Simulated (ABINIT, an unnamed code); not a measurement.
# CdCl2 (P-4m2): Bethe-Salpeter spectra with ABINIT, part 2 of 3

Aim: follow the lowest exciton of CdCl2 (P-4m2) as the mesh is refined.

ABINIT 10.8.3 and the unnamed code; LDA and many-body steps on it, plane waves. Known limits of the many-body steps: not at the basis limit; d shell near the gap, gap tends to lie low; no spin-orbit coupling; coarse k mesh; bindings not settled in the k mesh.

So far. Step 5 (Excitons): The lowest state lies at 4.087 eV, 1.111 eV under the direct gap. Step 6 (Triplet (no exchange term)): The lowest triplet lies at 3.976 eV; without spin-orbit coupling triplets are dark, so no spectrum is read.

## Step 7: Beyond Tamm-Dancoff

Level of this step: Bethe-Salpeter equation on LDA with a scissors shift, plane waves, norm-conserving pseudopotentials (ABINIT).

Contents of run.abi:

```
acell 3*1.0 Angstrom
rprim 
  4.077075690000 0.000000000000 0.000000000000
  0.000000000000 4.077075690000 0.000000000000
  0.000000000000 0.000000000000 5.346555530000
ntypat 2
znucl 48 17
natom 3
typat 1 2 2
xred 
  0.500000000000 0.500000000000 0.500000000000
  0.000000000000 0.500000000000 0.231148640000
  0.500000000000 0.000000000000 0.768851360000
pp_dirpath "pseudos"
pseudos "Cd.upf, Cl.upf"
ecut 47
ngkpt 2 2 2
nshiftk 1
shiftk 0 0 0
kptopt 1
chksymbreak 0
istwfk *1
occopt 1
irdwfk 1
optdriver 99
bs_calctype 1
mbpt_sciss 2.488 eV
bs_loband 12
nband 19
bs_exchange_term 1
bs_coulomb_term 11
bs_coupling 1
bs_algorithm 1
bs_freq_mesh 0 9 0.05 eV
zcut 0.15 eV
ecuteps 3.6
ecutwfn 23.5
inclvkb 2
irdscr 1
indata_prefix "in"
outdata_prefix "out"
tmpdata_prefix "tmp"
```

On the command line:

```sh
$ OMP_NUM_THREADS=1 mpirun -n 4 abinit run.abi > log
```

Numbers of over 12 decimals in the logs are rounded to 6 here.

Log:

```text
.Version 10.8.3 of ABINIT. v10.8.2 released Aug 2026.

 Symmetries : space group P-4 m 2 (#115); Bravais tP (primitive tetrag.)
[... echo of the input left out ...]
== DATASET  1 ==================================================================
-   mpi_nproc: 4, omp_nthreads: 1 (-1 if OMP is not activated)

--- !DatasetInfo
iteration_state: {dtset: 1, }
dimensions: {natom: 3, nkpt: 6, mband: 19, nsppol: 1, nspinor: 1, nspden: 1, mpw: 3294, }
cutoff_energies: {ecut:  23.5, pawecutdg:  -1.0, }
electrons: {nelect:   3.40000000E+01, charge:   0.00000000E+00, occopt:   1.00000000E+00, tsmear:   1.00000000E-02, }

 Exciton: Calculation of dielectric properties by solving the Bethe-Salpeter equation
 in frequency domain and reciprocal space on a transitions basis set.
 Based on a program developed by L. Reining, V. Olevano, F. Sottile,
 S. Albrecht, and G. Onida. Incorporated in ABINIT by M. Giantomassi.

.Using double precision arithmetic ; gwpc =  8

[... cell and pseudopotentials left out ...]
--------------------------------------------------------------------------------

 ==== K-mesh for the wavefunctions ====
 Number of points in the irreducible wedge :     6
[... list of points left out ...]
 Together with  8 symmetry operations and time-reversal symmetry
 yields     8 points in the full Brillouin Zone.

 ==== Q-mesh for the screening function ====
 Number of points in the irreducible wedge :     6
[... list of points left out ...]
 Together with  8 symmetry operations and time-reversal symmetry
 yields     8 points in the full Brillouin Zone.

 vcoul_init : cutoff-mode = AUXILIARY_FUNCTION
 q-points for optical limit:   1
     1)      0.000010    0.000020    0.000030
 setmesh: FFT mesh size selected  =    24x   24x   32
[...]
q = (  1.226218  0.000000  0.000000) [r.l.u.]
 q = (  0.000000  1.226218  0.000000) [r.l.u.]
 q = (  0.000000  0.000000  1.608026) [r.l.u.]
 q = (  1.226218  0.000000  0.000000) [r.l.u.]
 q = (  0.000000  1.226218  0.000000) [r.l.u.]
 q = (  0.000000  0.000000  1.608026) [r.l.u.]
 Number of electrons calculated from density =   33.9803; Expected =   34.0000
 average of density, n =  0.056658
 r_s =    1.6152
 omega_plasma =   22.9607 [eV]

. Writing resonant excitonic Hamiltonian on file out_BSR; file size=   0.00 [Gb].
. Writing coupling excitonic Hamiltonian on file out_BSC; file size=   0.00 [Gb].
. Direct diagonalization of the full excitonic Hamiltonian, Matrix size= 192
. Using LAPACK sequential version to solve FHv = ev with H positive definite.
 First excitonic eigenvalue:    4.09 [eV].
 Last  excitonic eigenvalue:   12.50 [eV].

 GW  direct gap       5.20  0.00 [eV]
 EXC direct gap       4.09  0.00 [eV]
 EXC binding energy   1.11  0.00 [eV]

 Excitonic eigenvalues up to the GW energy gap [eV]
 97 (  4.09  0.00)
 98 (  4.14  0.00)
 99 (  4.39  0.00)

 Macroscopic dielectric function:
 omega [eV] <KS_RPA_nlf>  <GW_RPA_nlf>  <BSE>
   0.0000   3.4045   0.0000   2.5053   0.0000   2.8265   0.0000
   0.0500   3.4050   0.0027   2.5054   0.0005   2.8267   0.0011
   0.1000   3.4063   0.0054   2.5057   0.0010   2.8273   0.0021
[...]
0.4000   3.4333   0.0222   2.5107   0.0041   2.8379   0.0086
   0.4500   3.4411   0.0252   2.5122   0.0046   2.8410   0.0098

 Writing KS-RPA macroscopic dielectric function without local fields to file: out_RPA_NLF_MDF
 Writing GW-RPA macroscopic dielectric function without local fields to file: out_GW_NLF_MDF
 Writing EXC Macroscopic dielectric function to file: out_EXC_MDF

== END DATASET(S) ==============================================================
================================================================================

 -outvars: echo values of variables after computation  --------
           etotal      0.0000000000E+00
            nband          19
             nkpt           6
          spgroup         115
 [... the other variables as echoed above ...]

 Calculation completed.
```

The job ended (4 MPI ranks of Arm Neoverse V1, shared host).

This step gave:

* direct gap of the transition levels: 5.198 eV
* transitions in the window: 96
* lowest state: 4.09 eV
* binding of the lowest state below the direct gap: 1.108 eV
* Coulomb term of one mesh cell: 1.156 eV

The binding is 0.96 times the screened Coulomb term of one mesh cell (1.16 eV), so it is not shown settled.

The lowest state lies at 4.090 eV, 1.108 eV under the direct gap.

The ε₂ has structure finer than the step of the table below, so its rows give means over 0.25 eV, whole bins alone (the curve runs from 0 to 9 eV). Peaks (eV: height): BSE 4.100: 9.19, 5.350: 4.46, 8.050: 3.52, 8.900: 3.08; no electron-hole interaction 5.250: 8.34, 7.350: 5.04, 8.150: 3.25; Kohn-Sham, no shift 2.750: 8.42, 4.850: 4.98, 5.650: 3.26, 6.650: 3.84, 7.350: 4.62.

Mean over the three Cartesian directions of q; broadening 0.15 eV; transition window only. Limits: finite bands, cutoff and mesh; d shell near the gap, gap tends to lie low; no spin-orbit coupling; coarse k mesh; exciton not shown settled in the k mesh. Table of ε₂ by photon energy; means over each step:

```tsv
photon energy (eV)	BSE	no electron-hole interaction	Kohn-Sham, no shift
0.25	0.00534	0.00254	0.0136
0.50	0.0109	0.00514	0.0284
0.75	0.0169	0.00784	0.0458
1.00	0.0235	0.0107	0.0680
1.25	0.0312	0.0139	0.0990
1.50	0.0403	0.0173	0.147
1.75	0.0516	0.0213	0.229
2.00	0.0661	0.0258	0.401
2.25	0.0857	0.0312	0.877
2.50	0.113	0.0377	3.02
2.75	0.155	0.0459	7.25
3.00	0.225	0.0564	2.91
3.25	0.356	0.0705	0.965
3.50	0.656	0.0901	0.624
3.75	1.65	0.119	0.774
4.00	6.13	0.166	1.74
4.25	7.08	0.250	2.47
4.50	3.51	0.427	3.10
4.75	1.35	0.931	3.70
5.00	1.32	3.25	3.46
5.25	3.32	7.22	2.11
5.50	2.99	2.74	2.26
5.75	2.73	0.940	2.56
6.00	2.85	0.628	1.40
6.25	3.15	0.806	1.75
6.50	1.34	1.80	2.68
6.75	0.720	2.52	3.27
7.00	0.730	3.08	3.65
7.25	0.973	3.81	4.42
7.50	1.33	3.35	3.40
7.75	1.27	2.09	1.64
8.00	2.90	2.33	1.55
8.25	2.13	2.50	1.80
8.50	1.60	1.40	0.948
8.75	2.59	1.78	0.609
```

## Step 8: Dielectric constant by perturbation theory

This step: unnamed code; DFT, LDA, linear response to an electric field, plane waves, PAW.

The response to a uniform field gives ε∞, a yardstick for the screening that GW builds on its mesh.

Contents of input.yaml:

```yaml
crystal:
  lattice:
    - [4.07707569, 0.0, 0.0]
    - [0.0, 4.07707569, 0.0]
    - [0.0, 0.0, 5.34655553]
  atoms:
    - { symbol: Cd, position: [0.5, 0.5, 0.5] }
    - { symbol: Cl, position: [0.0, 0.5, 0.23114864] }
    - { symbol: Cl, position: [0.5, 0.0, 0.76885136] }
kpoints:
  mp_grid: { grid: [6, 6, 4] }
hamiltonian:
  xc: lda
scf:
  occupations: { method: fixed }
dielectric: {}
```

On the command line:

```sh
$ dft run input.yaml --threads 4 --pin off --max-ram 7372MiB --backend cpu --events-out ev --progress --plain --runs-dir out
```

Log:

```text
Engine: dft, aarch64-unknown-linux-gnu
Pseudopotentials: kind: paw
Pseudopotential: Cd, paw, valence charge 20, recommended cutoff 420 eV (normal), Cd.paw
Pseudopotential: Cl, paw, valence charge 7, recommended cutoff 420 eV (normal), Cl.paw
Functional definition: SPW92
  exchange = slater_x
  correlation = pw_c
Crystal: 3 atoms, lattice volume = 88.873 Å³
[...]
site 1:
        -1.79295   -0.00000   -0.00000
        -0.00000   -0.54316    0.00000
        -0.00000   -0.00000   -0.83517
    site 2:
        -0.54316   -0.00000    0.00000
        -0.00000   -1.79295    0.00000
         0.00000    0.00000   -0.83517
  Z* charge neutrality: 5.451e-3 e pre-enforcement
  solved inside a basis spanned on kpoints, on 6×6×4 k-points, its susceptibility summed on 10×10×8: ε∞ is read to err by 8.5e-3, Z* by 2.3e-2 e (field_mesh: kpoints solves on kpoints); Z* is corrected for what the basis lacks
[key lines of the parts left out:]
SCF converged after 9 iterations
Free energy (F): -10208.809954 eV
Fermi energy:    1.834917 eV
```

The job ended after 18 s (4 threads; peak memory 0.7 GiB; 66 s of CPU time).

The field response gives a mean ε∞ of 3.22, which the model screening below takes as its input.

## Step 9: Model screening

This step: ABINIT 10.8.3; Bethe-Salpeter equation on LDA with a scissors shift, plane waves, norm-conserving pseudopotentials.

run.abi, as its differences from that of step 7:

```diff
@@ -28,8 +28,8 @@
 bs_loband 12
-nband 19
+nband 20
 bs_exchange_term 1
-bs_coulomb_term 11
-bs_coupling 1
-bs_algorithm 1
-bs_freq_mesh 0 9 0.05 eV
+bs_coulomb_term 21
+bs_coupling 0
+bs_algorithm 2
+bs_freq_mesh 0 11 0.1 eV
 zcut 0.15 eV
@@ -38,3 +38,6 @@
 inclvkb 2
-irdscr 1
+mdf_epsinf 3.21
+irdden 1
+bs_haydock_niter 300
+bs_haydock_tol -0.02 0
 indata_prefix "in"
```

On the command line:

```sh
$ OMP_NUM_THREADS=1 mpirun -n 4 abinit run.abi > log
```

Log:

```text
.Version 10.8.3 of ABINIT. v10.8.2 released Aug 2026.

 Symmetries : space group P-4 m 2 (#115); Bravais tP (primitive tetrag.)
[... echo of the input left out ...]
== DATASET  1 ==================================================================
-   mpi_nproc: 4, omp_nthreads: 1 (-1 if OMP is not activated)

--- !DatasetInfo
iteration_state: {dtset: 1, }
dimensions: {natom: 3, nkpt: 6, mband: 20, nsppol: 1, nspinor: 1, nspden: 1, mpw: 3294, }
cutoff_energies: {ecut:  23.5, pawecutdg:  -1.0, }
[...]
0.1000   3.7218   0.0055   2.7493   0.0011   3.2172   0.0025
   0.2000   3.7273   0.0111   2.7504   0.0022   3.2197   0.0049
[...]
0.8000   3.8442   0.0506   2.7722   0.0089   3.2701   0.0209
   0.9000   3.8803   0.0593   2.7785   0.0101   3.2850   0.0239

== END DATASET(S) ==============================================================
================================================================================

 -outvars: echo values of variables after computation  --------
           etotal      0.0000000000E+00
            nband          20
             nkpt           6
          spgroup         115
 [... the other variables as echoed above ...]

 Calculation completed.
```

Hardware: 4 MPI ranks.

This step gave:

```yaml
direct_gap_of_the_transition_levels: 5.198 eV
transitions_in_the_window: 144
coulomb_term_of_one_mesh_cell: 1.426 eV
```

Mean over the three Cartesian directions of q; broadening 0.15 eV; transition window only. Limits: finite bands, cutoff and mesh; d shell near the gap, gap tends to lie low; no spin-orbit coupling; coarse k mesh; exciton not shown settled in the k mesh. ε₂ against photon energy; read off at these points:

```tsv
photon energy (eV)	BSE	no electron-hole interaction	Kohn-Sham, no shift
0.00	0	0	0
0.30	0.0074	0.00323	0.0168
0.60	0.0152	0.00653	0.0356
0.90	0.0239	0.0101	0.0593
1.20	0.0342	0.0139	0.0928
1.50	0.0468	0.0182	0.147
1.80	0.0633	0.0232	0.252
2.10	0.0865	0.0292	0.512
2.40	0.121	0.0365	1.55
2.70	0.179	0.0459	8.06
2.90	0.244	0.0538	4.71
3.20	0.439	0.0694	1.07
3.50	1.04	0.0924	0.613
3.80	4.67	0.129	0.837
4.00	8.80	0.168	1.86
4.10	6.65	0.194	2.16
4.40	2.04	0.334	3.20
4.70	0.973	0.737	2.98
5.00	1.58	2.86	3.30
5.20	3.97	8.27	2.30
5.30	3.75	7.39	2.02
5.60	3.29	1.49	3.06
5.90	4.44	0.672	1.64
6.00	5.06	0.618	1.39
6.20	2.35	0.694	1.79
6.50	0.861	1.94	2.88
6.80	0.824	2.75	3.12
7.10	1.10	2.73	5.04
7.40	1.64	4.75	5.10
7.70	2.47	2.30	2.33
7.90	4.79	1.79	1.99
8.00	3.61	2.22	2.29
8.20	1.87	3.00	2.77
8.50	4.16	1.38	2.72
8.60	4.46	1.46	3.28
8.80	3.16	2.14	2.40
9.10	1.70	3.90	2.19
9.40	1.47	3.38	1.73
9.70	2.00	5.51	1.04
10.00	2.07	4.15	1.02
10.30	1.14	1.90	0.334
10.60	2.17	2.66	0.276
10.90	1.61	2.24	0.248
```

## Step 10: Empty states on the mesh, 4×4×2 mesh, 32 bands

This step: DFT, LDA, plane waves, norm-conserving pseudopotentials.

Contents of run.abi:

```
acell 3*1.0 Angstrom
rprim 
  4.077075690000 0.000000000000 0.000000000000
  0.000000000000 4.077075690000 0.000000000000
  0.000000000000 0.000000000000 5.346555530000
ntypat 2
znucl 48 17
natom 3
typat 1 2 2
xred 
  0.500000000000 0.500000000000 0.500000000000
  0.000000000000 0.500000000000 0.231148640000
  0.500000000000 0.000000000000 0.768851360000
pp_dirpath "pseudos"
pseudos "Cd.upf, Cl.upf"
ecut 47
ngkpt 4 4 2
nshiftk 1
shiftk 0.11 0.21 0.31
kptopt 3
chksymbreak 0
iscf -2
irdden 1
istwfk *1
nband 32
nbdbuf 4
tolwfr 1e-09
nstep 60
prtvol 0
indata_prefix "in"
outdata_prefix "out"
tmpdata_prefix "tmp"
```

Log:

```text
.Version 10.8.3 of ABINIT. v10.8.2 released Aug 2026.

 Symmetries : space group P-4 m 2 (#115); Bravais tP (primitive tetrag.)
[... echo of the input left out ...]
== DATASET  1 ==================================================================
-   mpi_nproc: 4, omp_nthreads: 1 (-1 if OMP is not activated)

--- !DatasetInfo
iteration_state: {dtset: 1, }
dimensions: {natom: 3, nkpt: 32, mband: 32, nsppol: 1, nspinor: 1, nspden: 1, mpw: 9249, }
cutoff_energies: {ecut:  47.0, pawecutdg:  -1.0, }
[...]
-0.00138    0.11361    0.21520    0.29720    0.34269    0.34510    0.38891    0.41779
   0.49245    0.50062    0.50609    0.51581    0.55845    0.58252    0.59877    0.60475
 prteigrs : prtvol=0 or 1, do not print more k-points.

== END DATASET(S) ==============================================================
================================================================================

 -outvars: echo values of variables after computation  --------
            nband          32
             nkpt          32
          spgroup         115
 [... the other variables as echoed above ...]

 Calculation completed.
```

The job ended (4 MPI ranks).

Numbers from this step:

```yaml
gap: 3.129 eV
k_of_the_valence_top: 0.0275, 0.0525, 0.155
k_of_the_conduction_bottom: 0.0275, 0.0525, 0.155
least_direct_gap: 3.129 eV
k_points_computed: 32
lowest_point_of_the_top_converged_band_above_the_valence_top: 13.71 eV
```

On this mesh the gap is 3.129 eV.

## Step 11: Denser, shifted k mesh (4×4×2)

This step: Bethe-Salpeter equation on LDA with a scissors shift, plane waves, norm-conserving pseudopotentials.

run.abi, as its differences from that of step 10:

```diff
@@ -21,10 +21,23 @@
 chksymbreak 0
-iscf -2
+istwfk *1
+occopt 1
+irdwfk 1
+optdriver 99
+bs_calctype 1
+mbpt_sciss 2.488 eV
+bs_loband 12
+nband 20
+bs_exchange_term 1
+bs_coulomb_term 21
+bs_coupling 0
+bs_algorithm 2
+bs_freq_mesh 0 12 0.1 eV
+zcut 0.15 eV
+ecuteps 3
+ecutwfn 23.5
+inclvkb 2
+mdf_epsinf 3.21
 irdden 1
-istwfk *1
-nband 32
-nbdbuf 4
-tolwfr 1e-09
-nstep 60
-prtvol 0
+bs_haydock_niter 300
+bs_haydock_tol -0.02 0
 indata_prefix "in"
```

Log:

```text
.Version 10.8.3 of ABINIT. v10.8.2 released Aug 2026.

 Symmetries : space group P-4 m 2 (#115); Bravais tP (primitive tetrag.)
[... echo of the input left out ...]
== DATASET  1 ==================================================================
-   mpi_nproc: 4, omp_nthreads: 1 (-1 if OMP is not activated)

--- !DatasetInfo
iteration_state: {dtset: 1, }
dimensions: {natom: 3, nkpt: 32, mband: 20, nsppol: 1, nspinor: 1, nspden: 1, mpw: 3279, }
cutoff_energies: {ecut:  23.5, pawecutdg:  -1.0, }
[...]
0.1000   2.6459   0.0017   2.1588   0.0005   2.3690   0.0009
   0.2000   2.6476   0.0033   2.1593   0.0010   2.3699   0.0018
[...]
0.8000   2.6817   0.0141   2.1693   0.0040   2.3883   0.0075
   0.9000   2.6917   0.0162   2.1722   0.0046   2.3936   0.0085

== END DATASET(S) ==============================================================
================================================================================

 -outvars: echo values of variables after computation  --------
           etotal      0.0000000000E+00
            nband          20
             nkpt          32
          spgroup         115
 [... the other variables as echoed above ...]

 Calculation completed.
```

The job ended (4 MPI ranks).

Numbers from this step:

```yaml
direct_gap_of_the_transition_levels: 5.617 eV
transitions_in_the_window: 576
coulomb_term_of_one_mesh_cell: 0.8984 eV
```

## Step 12: Empty states on the mesh, 4×4×4 mesh, 32 bands

This step: DFT, LDA, plane waves, norm-conserving pseudopotentials.

Contents of run.abi:

```
acell 3*1.0 Angstrom
rprim 
  4.077075690000 0.000000000000 0.000000000000
  0.000000000000 4.077075690000 0.000000000000
  0.000000000000 0.000000000000 5.346555530000
ntypat 2
znucl 48 17
natom 3
typat 1 2 2
xred 
  0.500000000000 0.500000000000 0.500000000000
  0.000000000000 0.500000000000 0.231148640000
  0.500000000000 0.000000000000 0.768851360000
pp_dirpath "pseudos"
pseudos "Cd.upf, Cl.upf"
ecut 47
ngkpt 4 4 4
nshiftk 1
shiftk 0.11 0.21 0.31
kptopt 3
chksymbreak 0
iscf -2
irdden 1
istwfk *1
nband 32
nbdbuf 4
tolwfr 1e-09
nstep 60
prtvol 0
indata_prefix "in"
outdata_prefix "out"
tmpdata_prefix "tmp"
```

Log:

```text
.Version 10.8.3 of ABINIT. v10.8.2 released Aug 2026.

 Symmetries : space group P-4 m 2 (#115); Bravais tP (primitive tetrag.)
[... echo of the input left out ...]
== DATASET  1 ==================================================================
-   mpi_nproc: 4, omp_nthreads: 1 (-1 if OMP is not activated)

--- !DatasetInfo
iteration_state: {dtset: 1, }
dimensions: {natom: 3, nkpt: 64, mband: 32, nsppol: 1, nspinor: 1, nspden: 1, mpw: 9260, }
cutoff_energies: {ecut:  47.0, pawecutdg:  -1.0, }
[...]
-0.00040    0.10609    0.21419    0.29414    0.34302    0.34436    0.39774    0.42168
   0.49286    0.50829    0.51754    0.52619    0.56221    0.57294    0.59001    0.59173
 prteigrs : prtvol=0 or 1, do not print more k-points.

== END DATASET(S) ==============================================================
================================================================================

 -outvars: echo values of variables after computation  --------
            nband          32
             nkpt          64
          spgroup         115
 [... the other variables as echoed above ...]

 Calculation completed.
```

Numbers from this step:

| Quantity | Value |
| --- | --- |
| gap | 2.898 eV |
| k of the valence top | 0.0275, 0.0525, 0.0775 |
| k of the conduction bottom | 0.0275, 0.0525, 0.0775 |
| least direct gap | 2.898 eV |
| k points computed | 64 |
| lowest point of the top converged band, above the valence top | 13.67 eV |

On this mesh the gap is 2.898 eV.

(Continued in part 3 of 3.)

[Paths, hosts, dates, memory and timing lines, banners, echoed tables and standing remarks are left out of the program output.]

[Logs are printed without paths, hosts, clocks, repeated set-up lines and the standing remarks that a program may print on its own settings, such as how far it seeks lower states.]

[Runs of the session that timed out or met a known fault of the program may be left out.]

[Hosts, paths, dates, database ids (printed as entryN), source tags and the programs' standing remarks are cut or masked in the printed files.]

[G0W0 gaps are taken among the corrected bands and points alone; a level outside them can change the order at an edge.]

[Where the unnamed code stands beside ABINIT at settings called matched, ABINIT's density can come from a denser mesh and the files from another edition; pairs whose starting gaps differed by over 0.03 eV were left out, so agreement reads better than it is.]
